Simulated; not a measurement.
**SiC (P6_3mc): band gap by G0W0 on HSE06**

Aim: the quasiparticle gap of SiC (P6_3mc), starting from HSE06.

Calculated with the unnamed code; HSE06, then G0W0 on it, plane waves, PAW.

**What was measured.**

- Gap 3.33 eV: band gap at cryogenic temperature; bulk crystal (literature value) (quoted in “Silicon carbide diodes for neutron detection”, 2020, arxiv:2009.14696).

## (1) Starting point

It takes space group P6_3mc (No. 186, hexagonal). The conventional cell has a = 3.074 Å, b = 3.074 Å, c = 5.045 Å, α = 90.00°, β = 90.00°, γ = 120.00°. Nearest to Si lie 4 C at 1.88 to 1.90 Å. Nearest to C lie 4 Si at 1.88 to 1.90 Å. Farther neighbours are not listed.

The cell and positions are those that the Materials Project relaxed with its own functionals (PBE, PBE+U or r2SCAN), kept fixed.

The logs state that the PAW files were generated under PBE.

## (2) The starting point: HSE06

HSE06 mixes in a quarter of exact exchange at short range.

This step: DFT, HSE06, plane waves, PAW; PAW set soft_1.

Input file input.yaml:

```yaml
crystal:
  lattice:
    - [3.0735139282, 0.0, 0.0]
    - [-1.5367569641, 2.6617411407, 0.0]
    - [0.0, 0.0, 5.04524771]
  atoms:
    - { symbol: Si, position: [0.33333333, 0.66666667, 0.4996024] }
    - { symbol: Si, position: [0.66666667, 0.33333333, 0.9996024] }
    - { symbol: C, position: [0.33333333, 0.66666667, 0.8753976] }
    - { symbol: C, position: [0.66666667, 0.33333333, 0.3753976] }
kpoints:
  mp_grid: { grid: [6, 6, 4] }
  band_path:
    path:
      - [0.0, 0.0, 0.0]
      - [0.5, 0.0, 0.0]
      - [0.33333333, 0.33333333, 0.0]
      - [0.0, 0.0, 0.5]
      - [0.5, 0.0, 0.5]
      - [0.33333333, 0.33333333, 0.5]
    npoints: 1
hamiltonian:
  xc: hse06
  pseudopotentials: { kind: paw, paw: { folder: soft_1 } }
scf:
  occupations: { method: fixed }
  n_extra_bands: 5
output:
  eigenvalues: true
```

The run is started by

```console
dft run input.yaml --threads 3 --pin off --max-ram 92160MiB --backend cuda --events-out ev --progress --plain --runs-dir out --devices 1 --max-vram 13GiB
```

Numbers of over 12 decimals in the logs are rounded to 6 here.

Output:

```text
scf.n_extra_bands = 5 over 8 filled bands (N_el = 16.0): the run solves 13 bands
GPUs: using 1 of 1 available (devices: 1).
Engine: dft, x86_64-unknown-linux-gnu
Pseudopotentials: kind: paw
Pseudopotential: Si, paw, valence charge 4, recommended cutoff 420 eV (normal), soft_1/Si.paw
Pseudopotential: C, paw, valence charge 4, recommended cutoff 420 eV (normal), soft_1/C.paw
Functional definition: HSE06
  parameter a = 0.25
  parameter omega = 0.11/bohr
  exchange = pbe_x - a*pbe_x_sr(omega) + a*exact_x_sr(omega)
  correlation = pbe_c
davidson cushion auto → on  (no smearing: the cushion is to keep the highest requested band from converging to the state above it; pin scf.eigensolver.cushion to override)
device memory: the entry about to start is reckoned to put 0.5 GiB on a device that reports 58.4 GiB free (of which the cap on the GPU budget leaves the run 13.0 GiB)
GPU FFT provider: cuFFT
GPU libraries: cuBLAS 13.8.2, cuFFT 12.4.0, cuSOLVER 12.3.4
Crystal: 4 atoms, lattice volume = 41.275 Å³
Basis set: ecut = 420 eV, 785 PW (Γ)
Bands: 13, of which v1, the nominal top of the filled ones, is band 8 counted from 1 (7 counted from 0)
Symmetry: 12 space group operations
Space group: P63mc (ITA 186), of the structure as read, at distance tolerance 3.5e-5 Å
k-points: 21 of 144 (time reversal used)
Non-local potential: Si, projectors of the file, l = 0: 2, l = 1: 2, l = 2: 1
Non-local potential: C, projectors of the file, l = 0: 2, l = 1: 2, l = 2: 1
PAW form: soft (Blöchl's): semilocal exchange-correlation on the pseudo side does not see the compensation charge
PAW frozen core: Si, regenerated for the run's functional, and the local potential with it (the file was generated under x = pbe(κ = 0.804, μ = 0.219515), c = pbe(β = 0.066725))
PAW frozen core: C, regenerated for the run's functional, and the local potential with it (the file was generated under x = pbe(κ = 0.804, μ = 0.219515), c = pbe(β = 0.066725))
PAW one-centre angular grid: Si, 110 points (default); XC on 64 Gauss nodes
PAW one-centre angular grid: C, 110 points (default); XC on 64 Gauss nodes
Initial density: superposition of atomic densities (chi_scale 0.1, normalization cell, long waves kept (reshape's long-wave potential 0.00 eV rms))
Initial wavefunctions: pseudopotential atomic-orbital guess
GPU buffer pool allocated for 20736 grid points (all kernels)
GPU transforms: local potential and band sums: pruned to the plane-wave sphere, on 24×24×36
Functional: x = pbe(κ = 0.804, μ = 0.219515), c = pbe(β = 0.066725), warm-up for x = pbe(κ = 0.804, μ = 0.219515) + 0.25 (exact − pbe) at short range (hse, ω = 0.207870 Å⁻¹), c = pbe(β = 0.066725); HSE06 as pw.x's `hse` composes it (authors' and Libxc's form: `xc: wpbeh`)
SCF iter   1: F=—  HF=-1777.328150 eV  |F-HF|=—  |Δ(HF+E_count)|=         —  Δρ=1.40e-1  dr2=9.81e0  ethr=1.00e-1  ⟨swp⟩=4.3  Hψ=1071  notcnv=0
preconditioner: auto → none  [insulator: Δε(μ)=4.368 eV  Ē_g=13.330 eV  n_scr=2 (ndim 8)  ℏωp=23.1 eV  f_vac=0.000]
iter 2 solved again at ethr=3.62e-3 eV; its pass at ethr=6.13e-2 eV (dr2=5.80e-1 eV) is discarded
SCF iter   2: F=—  HF=-1774.437469 eV  |F-HF|=—  |Δ(HF+E_count)|=    2.89e0  Δρ=4.87e-2  dr2=5.92e-1  ethr=3.62e-3  ⟨swp⟩=3.2  Hψ=1395  notcnv=0  defer=1
SCF iter   3: F=—  HF=-1774.289719 eV  |F-HF|=—  |Δ(HF+E_count)|=   1.48e-1  Δρ=2.01e-2  dr2=8.34e-2  ethr=3.62e-3  ⟨swp⟩=2.0  Hψ=630  notcnv=0
SCF iter   4: F=—  HF=-1774.289380 eV  |F-HF|=—  |Δ(HF+E_count)|=   3.39e-4  Δρ=2.27e-3  dr2=2.58e-3  ethr=5.21e-4  ⟨swp⟩=3.1  Hψ=677  notcnv=0  defer=1
SCF iter   5: F=-1774.288747 eV  HF=-1774.288752 eV  |F-HF|=5.00e-6  |Δ(HF+E_count)|=   6.28e-4  Δρ=1.76e-4  dr2=1.11e-5  ethr=1.62e-5  ⟨swp⟩=4.0  Hψ=866  notcnv=0  defer=1
SCF 1 stopped early in 5 iterations: F = -1774.288747 eV  dr2 = 1.11e-5
  greatest PAW one-centre occupation: 0.647 electrons in one spin orbital (limit 2), on the C atom at site 3 (counted from 0), in its partial waves of l = 0
device memory: the entry about to start is reckoned to put 1.2 GiB on a device that reports 57.8 GiB free (of which the cap on the GPU budget leaves the run 13.0 GiB)
GPU FFT provider: cuFFT
GPU libraries: cuBLAS 13.8.2, cuFFT 12.4.0, cuSOLVER 12.3.4
Initial density: handed on by an earlier stage of this run
Initial wavefunctions: those handed on with the density
GPU buffer pool allocated for 20736 grid points (all kernels)
GPU transforms: local potential and band sums: pruned to the plane-wave sphere, on 24×24×36
Functional: x = pbe(κ = 0.804, μ = 0.219515) + 0.25 (exact − pbe) at short range (hse, ω = 0.207870 Å⁻¹), c = pbe(β = 0.066725); HSE06 as pw.x's `hse` composes it (authors' and Libxc's form: `xc: wpbeh`)
Exchange kernel: α = 0.2500, screened, ω = 0.2079 Å⁻¹, Wigner–Seitz truncation, v(0) = 1043.0401 eV·Å³, q-mesh 6×6×4, nearest image of the exchange supercell L = 18.44 Å, pair-density grid 15×15×24, without the augmentation charges, whose exchange is taken in its separable form by FFT convolution over the k-point mesh (sized by the pseudopotential files, 18×18×36 at the most), smooth part of the exact exchange by density-matrix convolution in up to 1.58 GiB of GPU memory as planned if the GPU has room (build and FFT work areas not counted)
Frozen-core exchange: fock
SCF iter   1: F=—  HF=-1775.567442 eV  |F-HF|=—  |Δ(HF+E_count)|=         —  Δρ=5.64e-3  dr2=7.85e-3  ethr=6.94e-7  ⟨swp⟩=8.2  Hψ=1760  notcnv=0
preconditioner: auto → none  [insulator: Δε(μ)=3.125 eV  Ē_g=14.321 eV  n_scr=2 (ndim 8)  ℏωp=23.1 eV  f_vac=0.000]
SCF iter   2: F=—  HF=-1775.565051 eV  |F-HF|=—  |Δ(HF+E_count)|=   2.39e-3  Δρ=3.27e-3  dr2=4.23e-3  ethr=6.94e-7  ⟨swp⟩=4.7  Hψ=1194  notcnv=0
SCF iter   3: F=—  HF=-1775.563762 eV  |F-HF|=—  |Δ(HF+E_count)|=   1.29e-3  Δρ=5.75e-4  dr2=5.41e-4  ethr=6.94e-7  ⟨swp⟩=4.2  Hψ=1131  notcnv=0
SCF iter   4: F=—  HF=-1775.568619 eV  |F-HF|=—  |Δ(HF+E_count)|=   4.86e-3  Δρ=6.17e-4  dr2=1.69e-4  ethr=5.30e-7  ⟨swp⟩=4.8  Hψ=1190  notcnv=0  defer=1
SCF iter   5: F=—  HF=-1775.568560 eV  |F-HF|=—  |Δ(HF+E_count)|=   5.85e-5  Δρ=7.58e-5  dr2=7.68e-6  ethr=5.30e-7  ⟨swp⟩=3.0  Hψ=724  notcnv=0
SCF iter   6: F=-1775.568614 eV  HF=-1775.568614 eV  |F-HF|=3.94e-7  |Δ(HF+E_count)|=   5.41e-5  Δρ=6.77e-5  dr2=1.10e-6  ethr=1.68e-8  ⟨swp⟩=4.6  Hψ=1142  notcnv=0
SCF 2 stopped early in 6 iterations: F = -1775.568614 eV  dr2 = 1.10e-6
  greatest PAW one-centre occupation: 0.648 electrons in one spin orbital (limit 2), on the C atom at site 3 (counted from 0), in its partial waves of l = 0
hybrid outer 1: dexx = +5.199e-3 eV, tail = 6.69e-6 eV
GPU FFT provider: cuFFT
GPU libraries: cuBLAS 13.8.2, cuFFT 12.4.0, cuSOLVER 12.3.4
GPU buffer pool allocated for 20736 grid points (all kernels)
GPU transforms: local potential and band sums: pruned to the plane-wave sphere, on 24×24×36
Exchange kernel: α = 0.2500, screened, ω = 0.2079 Å⁻¹, Wigner–Seitz truncation, v(0) = 1043.0401 eV·Å³, q-mesh 6×6×4, nearest image of the exchange supercell L = 18.44 Å, pair-density grid 15×15×24, without the augmentation charges, whose exchange is taken in its separable form by FFT convolution over the k-point mesh (sized by the pseudopotential files, 18×18×36 at the most), smooth part of the exact exchange by density-matrix convolution in up to 1.58 GiB of GPU memory as planned if the GPU has room (build and FFT work areas not counted)
Frozen-core exchange: fock
SCF iter   1: F=—  HF=-1775.568578 eV  |F-HF|=—  |Δ(HF+E_count)|=         —  Δρ=3.20e-5  dr2=3.89e-7  ethr=2.09e-7  ⟨swp⟩=2.7  Hψ=655  notcnv=0
preconditioner: auto → none  [insulator: Δε(μ)=3.157 eV  Ē_g=14.329 eV  n_scr=2 (ndim 8)  ℏωp=23.1 eV  f_vac=0.000]
iter 2 solved again at ethr=4.68e-11 eV; its pass at ethr=2.17e-9 eV (dr2=7.49e-9 eV) is discarded
SCF iter   2: F=-1775.568578 eV  HF=-1775.568578 eV  |F-HF|=1.64e-9  |Δ(HF+E_count)|=   2.34e-8  Δρ=8.10e-6  dr2=1.23e-8  ethr=4.68e-11  ⟨swp⟩=2.7  Hψ=1651  notcnv=0
SCF 3 converged in 2 iterations: F = -1775.568578 eV  dr2 = 1.23e-8
hybrid outer 2: dexx = +5.995e-8 eV, tail = 2.85e-8 eV, Δε = 1.04e-3 eV (about 8.81e-5 eV left of the loop's levels)
device memory: the entry about to start is reckoned to put 0.3 GiB on a device that reports 59.4 GiB free (of which the cap on the GPU budget leaves the run 13.0 GiB)
NSCF: frozen V_eff on 6 k-points
hybrid SCF converged: 2 outer / 8 inner (+5 warm-up), last move |dexx| = 6.00e-8 eV, tail = 2.85e-8 eV
Stability not checked: this state was not tested for a lower state beside it, because the functional holds exact exchange (a hybrid, or Hartree-Fock), whose exchange loop this test does not read (fock_operator; see scf.lower_state_search)
Free energy (F): -1775.568578 eV
Frozen-core exchange: fock
Harris-Foulkes:  -1775.568578 eV  (|F-HF|=1.64e-9)
Internal energy: -1775.568578 eV  (E = F + TS)
E sigma→0 (E₀):  -1775.568578 eV
Fermi energy:    9.076456 eV
--- Per-component energies (eV) ---
  E_band       = 38.766151
  E_kinetic    = 267.380565
  E_local      = -190.765270  (includes V_loc(G=0)·N_el)
  E_nonlocal   = 88.184512
  E_hartree    = 64.741125
  E_xc         = -171.924968
  E_vxc        = -175.954189  (∫ρ·V_xc dr)
  E_exx        = -30.445041  (= α·E_x^exact, valence–valence)
  E_paw        = -1233.341284  (= ΣΔE_a)
  E_vpaw       = -18.672149  (= ΣTr[D̂ρ^β])
  E_aug_tail   = 0.000106  (compensation charges beyond the density's cutoff)
  E_ewald      = -569.245654
  E_core_change = -0.152669  (= ΣΔE_core)
  E_smearing   = -0.000000  (= −TS)
  E_closure    = -0.000000  (closes the sum)
  Σ components = -1775.568578   (vs F -1775.568578, Δ=0.00e0)
--- Band table (eV; the first three rows and the last of 21) ---
  k-point 0: bands = [... 4 lower, 7.6178, 8.9592, 9.0765, 9.0765, 15.0568, 16.5536, 16.9863, 16.9863, ... 1 higher]
  k-point 1: bands = [... 4 lower, 7.8031, 7.8031, 8.8296, 8.8296, 15.3534, 17.1100, 17.1100, 17.3837, ... 1 higher]
  k-point 2: bands = [... 4 lower, 8.2858, 8.2858, 8.2858, 8.2858, 16.2055, 16.2055, 17.7069, 17.7069, ... 1 higher]
  k-point 20: bands = [... 4 lower, 2.9257, 2.9257, 7.1692, 7.1692, 15.2807, 15.2807, 16.2571, 16.2571, ... 1 higher]
```

It took 13 s on 1 × NVIDIA H100 80GB HBM3 (shared by 6 runs) with 3 threads of AMD EPYC 7R13 (Zen 3), shared host; peak memory 1.2 GiB; 13 s of CPU time.

This step gave:

```yaml
gap: 3.158 eV
valence_top_at: Γ
conduction_bottom_at: K
least_direct_gap: 5.067 eV
exact_exchange_fraction: 0.25
```

Over mesh and listed points the gap is 3.158 eV, from k = Γ to k = (0.333, 0.333, 0.000). The least direct gap found is 5.067 eV, at k = (0.500, 0.000, 0.000).

[end of part 1 of 2]

[Paths, hosts, dates, memory and timing lines, banners, echoed tables and standing remarks are left out of the program output.]

[Logs are printed without paths, hosts, clocks, repeated set-up lines and the standing remarks that a program may print on its own settings, such as how far it seeks lower states.]

[Runs of the session that timed out or met a known fault of the program may be left out.]

[Cells called generated may have been cut or substituted from an entry of the Crystallography Open Database or the Materials Project.]

[Hosts, paths, dates, database ids (printed as entryN), source tags and the programs' standing remarks are cut or masked in the printed files.]

[Where an RPA ε∞ is given, it is that of the G0W0 mesh and is not shown converged in it. Names of k-points follow the symmetry that the program found, which can be lower than the space group named. Band edges on a path are those of the sampled points; other points can move an edge, and change direct to indirect where valleys lie close.]

[Hybrid gaps are those of their k-mesh and are not shown converged in it.]
